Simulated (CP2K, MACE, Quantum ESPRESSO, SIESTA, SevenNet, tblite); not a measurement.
# Predicting plane-wave site energies from SevenNet l3i5: a vacancy of O in amorphous ZrO2 at 4.47 g/cm^3 (84 atoms)

Density of this cell: 4.47 g/cm³. The cell holds 84 atoms: 28 Zr and 56 O. Cell: a = 10.861 Å, b = 10.861 Å, c = 10.861 Å, α = 90.0°, β = 90.0°, γ = 90.0°. 84 atoms (28 Zr, 56 O) placed at random at 4.47 g/cm³, melted at 5000 K for 10 ps at fixed volume with the Morse and Coulomb pair potential with partial charges (Pedone, Malavasi, Menziani, Cormack and Segre, J. Phys. Chem. B 110, 11780 (2006)). Quenched from 5000 K to 300 K at 50 K/ps and fixed volume, held 5 ps, then minimised at fixed cell. Then the atoms were relaxed with MACE MPA-0 medium in the fixed cell.

Calculated with Quantum ESPRESSO 7.5: PBE; plane waves, SSSP efficiency, 60/480 Ry; k-points Γ. The cheaper level is SevenNet l3i5, trained on PBE(+U) plane-wave data, no dispersion term. Each row is one cell with a vacancy of O, relaxed with MACE MPA-0 medium; both levels solve the same cells, and energies are counted from site O60 at each level.

```
energy from SevenNet l3i5 (eV)  energy from plane waves (eV)  site
                         0.000                             0   O60
                         0.221                        0.3421   O74
                         0.387                             ?     ?
                         0.784                        0.9711   O29
```

**Question.** Fit a straight line to the rows given and interpolate to the withheld row.

**Working.**

Take u as the energy from SevenNet l3i5 and v as that from plane waves.

```
  u (eV)    v (eV)
       0         0
0.221313  0.342102
0.784057  0.971093
```

With n = 3: mean u = 0.335123, mean v = 0.437732, Σ(u − ū)² = 0.32680, Σ(u − ū)(v − v̄) = 0.39702. Slope b = 0.39702 / 0.32680 = 1.2149; intercept a = v̄ − b ū = 0.030601.

At the withheld site u = 0.3867, and v = a + b u.

Prediction at 0.387: 0.5004 eV. The run gave 0.6314 eV, so the fit is low by 0.13 eV (21 % of the value).

The slope of 1.2 says that SevenNet l3i5 compresses the spread of the sites. Taken as it stands, without the line, its value misses the withheld site by 0.24 eV. Among the rows given, the largest miss of the fit is at 0.221, by 0.043 eV (4.4 % of the range of the table).

Limits: Few sites, one cell. The geometries are those of MACE MPA-0 medium, not of DFT.

Measured cost of this study's runs, whether or not they are used above, on shared hosts:

| program | run | level | formula | atoms | k-mesh | hardware | runs | wall time |
| --- | --- | --- | --- | --- | --- | --- | --- | --- |
| Quantum ESPRESSO's pw.x | SCF | PBE | ZrO2 | 84 | 1×1×1 | 4 MPI ranks of Arm Neoverse V2 | 1 | 3.8 min |
| Quantum ESPRESSO's pw.x | SCF | PBE | Zr28O55 | 83 | 1×1×1 | 4 MPI ranks of Arm Neoverse V2 | 4 | 5 to 5.1 min each |

[Logs are printed without paths, hosts, clocks, repeated set-up lines and the standing remarks that a program may print on its own settings, such as how far it seeks lower states.]

[Hosts, paths, dates, database ids (printed as entryN), source tags and the programs' standing remarks are cut or masked in the printed files.]
